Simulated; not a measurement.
# Bilayer H-MoWS4: surface electronic structure, part 3 of 4

Aim: the bands that angle-resolved photoemission would see on bilayer H-MoWS4, and the vacuum level. Spin–orbit coupling is left out of the bands unless a step names it.

DFT, PBEsol, plane-wave PAW, default files, scalar-relativistic.

So far, gap on the k-mesh (eV): step 3 (relaxing the atoms) 1.08.

## (4) Bands by layer (continued)

The DOS has structure finer than the step of the table below, so its rows give means over 0.5 eV, whole bins alone (the curve runs from -17.4 to 2.35 eV). Peaks (eV: height): total -12.95: 8.34, -3.85: 7.79, -2.65: 7.69, 2.25: 8.46; S 3p -5.95: 3.46, -4.55: 3.75, -3.85: 4.78, -2.55: 4.97; Mo 4d -3.85: 1.56, -2.65: 1.16, -1.45: 1.85, 2.15: 2.84; W 5d -6.45: 1.04, -3.85: 1.09, -2.65: 1.18, -1.35: 1.62; S 3s -12.95: 6.58.

* holds the states left over by the projection beside any projected weight of its own, shared among the starred shells. The DOS by E, zero at the valence-band maximum; means over each step; 7 of 9 lines; values in states/eV/cell:

| E (eV) | total | S 3p | Mo 4d | W 5d | S 3s | Mo 5p* | W 6p* |
| --- | --- | --- | --- | --- | --- | --- | --- |
| -16.5 | 0 | 0 | 0 | 0 | 0 | 0 | 0 |
| -16.0 | 0.00138 | 2.8e-5 | 0 | 0 | 7.6e-4 | 0 | 3.9e-7 |
| -15.5 | 0.257 | 0.00725 | 1.9e-4 | 9.0e-4 | 0.145 | 5.0e-5 | 5.2e-4 |
| -15.0 | 0.704 | 0.0271 | 0.00184 | 0.00552 | 0.410 | 7.9e-4 | 0.00267 |
| -14.5 | 1.01 | 0.0501 | 0.00823 | 0.0138 | 0.629 | 0.00389 | 0.00464 |
| -14.0 | 1.63 | 0.0830 | 0.0252 | 0.0423 | 1.19 | 0.00873 | 0.0108 |
| -13.5 | 3.87 | 0.167 | 0.121 | 0.222 | 3.09 | 0.0232 | 0.0255 |
| -13.0 | 7.17 | 0.187 | 0.531 | 0.587 | 5.66 | 0.0359 | 0.0254 |
| -12.5 | 1.36 | 0.0217 | 0.199 | 0.0427 | 1.08 | 0.00825 | 0.00117 |
| -12.0 | 1.3e-5 | 0 | 0 | 0 | 1.1e-5 | 0 | 0 |
| -11.5 | 0 | 0 | 0 | 0 | 0 | 0 | 0 |
| -11.0 | 0 | 0 | 0 | 0 | 0 | 0 | 0 |
| -10.5 | 0 | 0 | 0 | 0 | 0 | 0 | 0 |
| -10.0 | 0 | 0 | 0 | 0 | 0 | 0 | 0 |
| -9.5 | 0 | 0 | 0 | 0 | 0 | 0 | 0 |
| -9.0 | 0 | 0 | 0 | 0 | 0 | 0 | 0 |
| -8.5 | 0 | 0 | 0 | 0 | 0 | 0 | 0 |
| -8.0 | 0 | 0 | 0 | 0 | 0 | 0 | 0 |
| -7.5 | 0.223 | 0.137 | 0.00701 | 0.0428 | 0.0136 | 0.00140 | 0.00184 |
| -7.0 | 1.47 | 0.920 | 0.0557 | 0.284 | 0.0688 | 0.00984 | 0.0138 |
| -6.5 | 4.16 | 2.55 | 0.510 | 0.736 | 0.102 | 0.0320 | 0.0353 |
| -6.0 | 4.84 | 3.00 | 0.975 | 0.541 | 0.130 | 0.0434 | 0.0353 |
| -5.5 | 2.56 | 1.67 | 0.345 | 0.329 | 0.117 | 0.0217 | 0.0233 |
| -5.0 | 4.14 | 2.46 | 0.435 | 0.726 | 0.297 | 0.0397 | 0.0475 |
| -4.5 | 5.20 | 3.14 | 0.875 | 0.604 | 0.336 | 0.0594 | 0.0492 |
| -4.0 | 5.77 | 3.52 | 1.07 | 0.890 | 0.152 | 0.0533 | 0.0509 |
| -3.5 | 3.61 | 2.10 | 0.698 | 0.639 | 0.0694 | 0.0378 | 0.0395 |
| -3.0 | 4.29 | 2.54 | 0.802 | 0.705 | 0.129 | 0.0480 | 0.0450 |
| -2.5 | 6.53 | 4.48 | 0.880 | 0.797 | 0.188 | 0.0740 | 0.0749 |
| -2.0 | 4.15 | 3.13 | 0.420 | 0.395 | 0.0751 | 0.0563 | 0.0535 |
| -1.5 | 5.28 | 2.47 | 1.38 | 1.17 | 0.0836 | 0.0708 | 0.0664 |
| -1.0 | 3.08 | 1.00 | 0.977 | 0.954 | 0.0372 | 0.0390 | 0.0386 |
| -0.5 | 0.560 | 0.178 | 0.117 | 0.234 | 0.0172 | 0.00522 | 0.00526 |
| 0.0 | 0.145 | 0.0647 | 0.0286 | 0.0404 | 0.00845 | 0.00134 | 0.00132 |
| 0.5 | 2.5e-4 | 1.1e-4 | 6.5e-5 | 5.8e-5 | 1.1e-5 | 4.2e-6 | 4.1e-6 |
| 1.0 | 0.594 | 0.212 | 0.239 | 0.0923 | 0.0135 | 0.0153 | 0.0151 |
| 1.5 | 3.33 | 1.04 | 1.66 | 0.414 | 0.0518 | 0.0659 | 0.0646 |
| 2.0 | 7.07 | 2.37 | 2.67 | 1.49 | 0.130 | 0.157 | 0.156 |

This run's widths, added to any smearing of the DOS itself: Gaussian 0.35 eV, Lorentzian 0.2 eV plus 0.03 an eV of depth. Intensity against binding energy, zero at the valence-band maximum; values in % of the maximum within 13 eV:

| binding energy (eV) | 21.2 eV | 60 eV | 1486.7 eV | 8047.8 eV | 9251.7 eV |
| --- | --- | --- | --- | --- | --- |
| -1 | 1.62 | 1.76 | 1.45 | 0.898 | 0.855 |
| 0 | 6.60 | 6.42 | 5.82 | 3.78 | 3.59 |
| 1 | 70.5 | 62.5 | 57.2 | 35.6 | 33.7 |
| 2 | 62.2 | 78.7 | 52.5 | 27.2 | 25.6 |
| 3 | 72.5 | 81.3 | 61.3 | 34.4 | 32.4 |
| 4 | 83.1 | 95.7 | 70.2 | 39.0 | 36.9 |
| 5 | 56.3 | 66.8 | 53.9 | 35.1 | 33.8 |
| 6 | 64.0 | 75.8 | 53.4 | 29.1 | 27.7 |
| 7 | 21.1 | 23.7 | 21.5 | 15.7 | 15.3 |
| 8 | 3.15 | 4.03 | 3.58 | 2.61 | 2.55 |
| 9 | 1.34 | 2.25 | 2.17 | 1.74 | 1.71 |
| 10 | 0.797 | 2.16 | 2.39 | 2.14 | 2.13 |
| 11 | 0.540 | 3.40 | 4.15 | 3.99 | 3.98 |
| 12 | - | 12.1 | 15.2 | 14.8 | 14.8 |
| 13 | - | 74.1 | 99.7 | 99.9 | 99.9 |
| 14 | - | 26.9 | 39.5 | 43.0 | 43.5 |
| 15 | - | 8.96 | 14.1 | 17.0 | 17.4 |
| 16 | - | 2.43 | 3.74 | 4.34 | 4.43 |
| 17 | - | 1.15 | 1.60 | 1.71 | 1.73 |

Maxima picked by a test of local sharpness, so broad peaks and shoulders can be missing; peaks within 0.45 eV of a curve's cut are left out. Valence peaks, by row:

| photon energy (eV) | binding energy (eV) | height (% of the maximum within 13 eV) | main shell | its share (%) |
| --- | --- | --- | --- | --- |
| 21.2 | 6.08 | 64.53 | Mo 4d | 48.14 |
| 21.2 | 3.88 | 84.78 | Mo 4d | 48.02 |
| 21.2 | 2.63 | 83.72 | Mo 4d | 43.15 |
| 21.2 | 1.38 | 100 | Mo 4d | 53.84 |
| 60 | 12.98 | 74.62 | S 3s | 76.92 |
| 60 | 6.03 | 76.19 | S 3p | 55.47 |
| 60 | 3.93 | 96.88 | S 3p | 52.58 |
| 60 | 2.58 | 100 | S 3p | 58.02 |
| 60 | 1.43 | 96.5 | S 3p | 39.06 |
| 1487 | 13.03 | 100.7 | S 3s | 81.77 |
| 1487 | 6.08 | 54.09 | Mo 4d | 31.63 |
| 1487 | 3.93 | 71.09 | W 5d | 34.33 |
| 1487 | 2.63 | 72.12 | W 5d | 33.48 |
| 1487 | 1.38 | 80.84 | W 5d | 43.31 |
| 8048 | 13.08 | 101.2 | S 3s | 86.44 |
| 8048 | 6.28 | 30.77 | W 5d | 59.99 |
| 8048 | 4.58 | 37.59 | W 5d | 52.72 |
| 8048 | 3.93 | 39.27 | W 5d | 63.54 |
| 8048 | 2.68 | 39.69 | W 5d | 62.69 |
| 8048 | 1.33 | 48.46 | W 5d | 75.02 |
| 9252 | 13.08 | 101.3 | S 3s | 86.88 |
| 9252 | 6.28 | 29.4 | W 5d | 59.99 |
| 9252 | 4.58 | 35.97 | W 5d | 52.64 |
| 9252 | 3.98 | 37.1 | W 5d | 63.75 |
| 9252 | 2.68 | 37.49 | W 5d | 63.4 |
| 9252 | 1.33 | 45.76 | W 5d | 75.91 |

The planar mean, electrostatic potential oscillates, so the rows of the table below give means over windows of 1.92 Å about each position, cut where the curve ends. Its maxima inside the range that stand out by 2 % of the span (Å: eV): 8.5: -7.37, 10.3: -7.43, 12.3: 3.91, 14.4: -7.16, 16.1: -7.13. Its minima: 7.9: -9.04, 9.4: -18.7, 10.8: -9.06, 13.8: -9.00, 15.2: -19.7, 16.7: -8.98.

From the valence-band maximum. Table of planar mean, electrostatic potential by z; means over each step:

z (Å), planar mean, electrostatic potential (eV) and a bar from the least value:
```
     0.96        5.2 ##############################
     2.88        5.2 ##############################
     4.80        5.2 ##############################
     6.72        1.1 #######################
     8.64      -11.9 
    10.56       -9.2 #####
    12.48        0.5 ######################
    14.40      -11.5 #
    16.32      -10.0 ###
    18.24        3.2 ##########################
    20.16        5.3 ##############################
    22.08        5.3 ##############################
    24.00        5.3 ##############################
```

Shapes are the site's partial DOS without matrix elements, which overweights lines from ligand s bands. Intensity against emission energy less the core level's binding energy, zero at the valence-band maximum; read off at these points; values in % of the unpolarised maximum:

| emission energy less the core level's binding energy (eV) | S K-beta | S K-beta, E along x | S K-beta, E along y | S K-beta, E along z | S L2,3 | Mo L-beta2 | W L-beta5 |
| --- | --- | --- | --- | --- | --- | --- | --- |
| -17.00 | 0.528 | 0.508 | 0.508 | 0.568 | 1.29 | 2.70 | 9.61 |
| -16.50 | 0.631 | 0.599 | 0.599 | 0.694 | 1.97 | 3.22 | 10.9 |
| -16.00 | 0.810 | 0.753 | 0.753 | 0.923 | 3.76 | 3.97 | 12.4 |
| -15.50 | 1.13 | 1.03 | 1.03 | 1.32 | 8.09 | 5.08 | 14.2 |
| -15.00 | 1.63 | 1.50 | 1.50 | 1.89 | 15.3 | 6.79 | 16.2 |
| -14.50 | 2.31 | 2.18 | 2.18 | 2.57 | 25.9 | 9.42 | 18.4 |
| -14.00 | 3.16 | 3.02 | 3.02 | 3.43 | 47.3 | 13.2 | 20.5 |
| -13.50 | 3.90 | 3.67 | 3.67 | 4.36 | 83.0 | 17.6 | 22.2 |
| -13.00 | 3.78 | 3.41 | 3.41 | 4.52 | 98.0 | 20.1 | 23.4 |
| -12.50 | 2.80 | 2.48 | 2.48 | 3.44 | 56.6 | 18.8 | 24.1 |
| -12.00 | 2.00 | 1.84 | 1.84 | 2.31 | 17.7 | 15.0 | 24.4 |
| -11.50 | 1.75 | 1.69 | 1.69 | 1.87 | 6.14 | 11.6 | 24.7 |
| -11.00 | 1.81 | 1.79 | 1.79 | 1.84 | 3.18 | 9.63 | 25.4 |
| -10.50 | 2.04 | 2.05 | 2.05 | 2.02 | 2.02 | 8.90 | 26.7 |
| -10.00 | 2.43 | 2.46 | 2.46 | 2.36 | 1.42 | 9.05 | 28.8 |
| -9.50 | 3.04 | 3.11 | 3.11 | 2.90 | 1.07 | 9.96 | 31.8 |
| -9.00 | 4.03 | 4.15 | 4.15 | 3.80 | 0.850 | 11.7 | 35.8 |
| -8.50 | 5.86 | 6.07 | 6.07 | 5.43 | 0.729 | 14.7 | 41.0 |
| -8.00 | 9.91 | 10.3 | 10.3 | 9.08 | 0.764 | 19.6 | 47.4 |
| -7.50 | 19.5 | 20.6 | 20.6 | 17.4 | 1.30 | 27.7 | 54.7 |
| -7.00 | 37.5 | 40.5 | 40.5 | 31.6 | 2.35 | 39.9 | 62.6 |
| -6.50 | 58.7 | 64.6 | 64.6 | 46.8 | 3.31 | 54.6 | 70.5 |
| -6.00 | 69.6 | 76.1 | 76.1 | 56.7 | 4.03 | 66.7 | 78.0 |
| -5.50 | 70.9 | 72.1 | 72.1 | 68.6 | 5.41 | 74.6 | 84.7 |
| -5.00 | 77.1 | 71.6 | 71.6 | 88.0 | 8.10 | 82.1 | 90.4 |
| -4.50 | 85.9 | 81.2 | 81.2 | 95.3 | 8.36 | 90.9 | 95.0 |
| -4.00 | 88.8 | 91.4 | 91.4 | 83.5 | 5.56 | 97.5 | 98.2 |
| -3.85 | 88.0 | 92.2 | 92.2 | 79.6 | 4.74 | 98.6 | 98.8 |
| -3.50 | 85.3 | 89.3 | 89.3 | 77.4 | 3.55 | 99.9 | 99.8 |
| -3.00 | 90.7 | 86.9 | 86.9 | 98.4 | 4.27 | 99.6 | 99.8 |
| -2.50 | 99.8 | 88.6 | 88.6 | 122 | 4.88 | 98.3 | 98.0 |
| -2.35 | 99.3 | 87.1 | 87.1 | 124 | 4.49 | 97.8 | 97.1 |
| -2.00 | 90.6 | 78.1 | 78.1 | 116 | 3.27 | 97.0 | 94.3 |
| -1.50 | 68.6 | 58.3 | 58.3 | 89.1 | 2.43 | 93.2 | 88.6 |
| -1.00 | 42.1 | 36.0 | 36.0 | 54.3 | 1.57 | 79.8 | 80.8 |
| -0.50 | 21.1 | 18.0 | 18.0 | 27.5 | 0.785 | 58.2 | 71.6 |
| 0.00 | 10.6 | 8.79 | 8.79 | 14.3 | 0.394 | 38.6 | 61.8 |
| 0.50 | 6.06 | 5.15 | 5.15 | 7.89 | 0.165 | 25.6 | 52.3 |
| 1.00 | 4.02 | 3.56 | 3.56 | 4.94 | 0.108 | 17.8 | 43.9 |

Recipe: projected DOS times atomic cross section and asymmetry factor (unpolarised light, 54.7° from the beam), occupied states only, Fermi edge at 300 K, a Lorentzian width of 0.2 eV growing by 0.03 eV per eV of binding energy, and a resolution of 0.35 eV. Each atom is damped by exp[−depth/(λ cos θ)], θ = 0° from the normal, λ from the universal curve. Curves are cut 10 eV under the photon energy, above any shell that the free atom's threshold puts out of reach, or at the lower edge of the window: 11.2 eV at 21.2 eV, 17.4 eV at 60 eV, 17.4 eV at 1486.7 eV, 17.4 eV at 8047.8 eV and 17.4 eV at 9251.7 eV. A star in tables and legends marks shells that hold the states left over by the projection (1.2 % of the filled ones), a stand-in for orbitals that the files don't project on. Matrix elements of the solid and inelastic losses aren't modelled, nor non-dipole terms, which matter above 3 keV.

Share of each shell in the spectrum's area (%), by photon energy:

| shell | 21.2 eV | 60 eV | 1486.7 eV | 8047.8 eV | 9251.7 eV |
| --- | --- | --- | --- | --- | --- |
| S 3s | 0.0 | 18.4 | 30.2 | 44.2 | 45.6 |
| S 3p | 27.1 | 41.9 | 19.0 | 6.0 | 5.5 |
| Mo 5s | 0.0 | 0.2 | 0.6 | 1.8 | 2.0 |
| Mo 4d | 45.9 | 24.8 | 22.0 | 5.9 | 5.2 |
| W 6s | 0.0 | 0.0 | 0.6 | 3.0 | 3.4 |
| W 5d | 26.8 | 14.6 | 27.4 | 38.5 | 37.7 |

Cross sections used, in Mb an electron:

| shell | 21.2 eV | 60 eV | 1486.7 eV | 8047.8 eV | 9251.7 eV |
| --- | --- | --- | --- | --- | --- |
| S 3s | - | 0.19 | 9.8e-4 | 1.5e-5 | 1.0e-5 |
| S 3p | 1.1 | 0.18 | 2.5e-4 | 8.4e-7 | 5.0e-7 |
| Mo 5s | 0.022 | 0.023 | 2.2e-4 | 7.6e-6 | 5.6e-6 |
| Mo 4d | 5.0 | 0.24 | 8.4e-4 | 2.5e-6 | 1.5e-6 |
| W 6s | 0.033 | 0.014 | 2.4e-4 | 1.2e-5 | 9.4e-6 |
| W 5d | 5.5 | 0.55 | 0.0015 | 1.9e-5 | 1.2e-5 |

Regions along c: top from 14.8 to 21.1 Å, middle from 11.2 to 13.5 Å, bottom from 3.5 to 9.8 Å. The middle region lies between layers and holds no atom.

States with weight above 0.08 nearest the zero at K of the zone, within the window kept, -7.4 to 2.6 eV (levels that the program groups as degenerate share a row):

| E (eV) | weight, total | weight, top | weight, middle | weight, bottom |
| --- | --- | --- | --- | --- |
| -4.48 | 1.00 | 0.38 | 0.25 | 0.21 |
| -3.83 | 1.00 | 0.34 | 0.11 | 0.32 |
| -3.74 | 1.00 | 0.38 | 0.11 | 0.28 |
| -2.86 | 1.00 | 0.06 | 0.25 | 0.42 |
| -2.85 | 1.00 | 0.48 | 0.24 | 0.04 |
| -0.73 | 1.00 | 0.69 | 0.06 | 0.10 |
| -0.49 | 1.00 | 0.11 | 0.05 | 0.68 |
| 1.21 | 1.00 | 0.74 | 0.01 | 0.00 |
| 1.56 | 1.00 | 0.00 | 0.01 | 0.75 |
| 2.03 | 1.00 | 0.42 | 0.23 | 0.16 |

States with weight above 0.08 nearest the zero at Γ of the zone, within the window kept, -7.4 to 2.6 eV (levels that the program groups as degenerate share a row):

| E (eV) | weight, total | weight, top | weight, middle | weight, bottom |
| --- | --- | --- | --- | --- |
| -3.33 | 2.00 | 0.05 | 0.06 | 1.39 |
| -3.30 | 2.00 | 1.43 | 0.05 | 0.05 |
| -2.12 | 2.00 | 1.15 | 0.09 | 0.06 |
| -2.02 | 1.00 | 0.36 | 0.13 | 0.32 |
| -2.01 | 2.00 | 0.06 | 0.10 | 1.10 |
| -1.00 | 1.00 | 0.39 | 0.07 | 0.33 |
| 0.00 | 1.00 | 0.18 | 0.30 | 0.23 |
| 2.25 | 2.00 | 1.05 | 0.26 | 0.02 |
| 2.47 | 2.00 | 1.01 | 0.28 | 0.25 |
| 2.57 | 2.00 | 0.25 | 0.15 | 1.05 |

States with weight above 0.08 nearest the zero at M of the zone, within the window kept, -7.4 to 2.6 eV (levels that the program groups as degenerate share a row):

| E (eV) | weight, total | weight, top | weight, middle | weight, bottom |
| --- | --- | --- | --- | --- |
| -3.89 | 1.00 | 0.43 | 0.05 | 0.16 |
| -2.86 | 1.00 | 0.17 | 0.31 | 0.32 |
| -2.63 | 1.00 | 0.36 | 0.21 | 0.21 |
| -1.69 | 1.00 | 0.15 | 0.13 | 0.40 |
| -1.53 | 1.00 | 0.11 | 0.11 | 0.58 |
| -1.48 | 1.00 | 0.40 | 0.10 | 0.14 |
| -1.37 | 1.00 | 0.58 | 0.11 | 0.09 |
| 1.80 | 1.00 | 0.88 | 0.02 | 0.00 |
| 2.28 | 1.00 | 0.73 | 0.06 | 0.02 |
| 2.64 | 1.00 | 0.00 | 0.02 | 0.86 |

The largest force component on a free atom is 0.101 eV/Å. The relaxation held a dispersion term that this run leaves out, so the two needn't agree; the term doesn't enter the levels.

Cost of the run (SCF, states at listed k-points, fields at the nuclei and DOS, PBEsol, MoWS4, 6 atoms, k-mesh 12×12×1, cutoff 420 eV): 4.3 min of wall time on 2 threads of Arm Neoverse N1, overloaded host.

[end of part 3 of 4]

[Logs are printed without paths, hosts, clocks, repeated set-up lines and the standing remarks that a program may print on its own settings, such as how far it seeks lower states.]

[Hosts, paths, dates, database ids (printed as entryN), source tags and the programs' standing remarks are cut or masked in the printed files.]

[Maps of the electrostatic potential energy from the program leave out the sawtooth potential of an applied field or a dipole correction, so their vacuum need not be flat; work functions include it.]
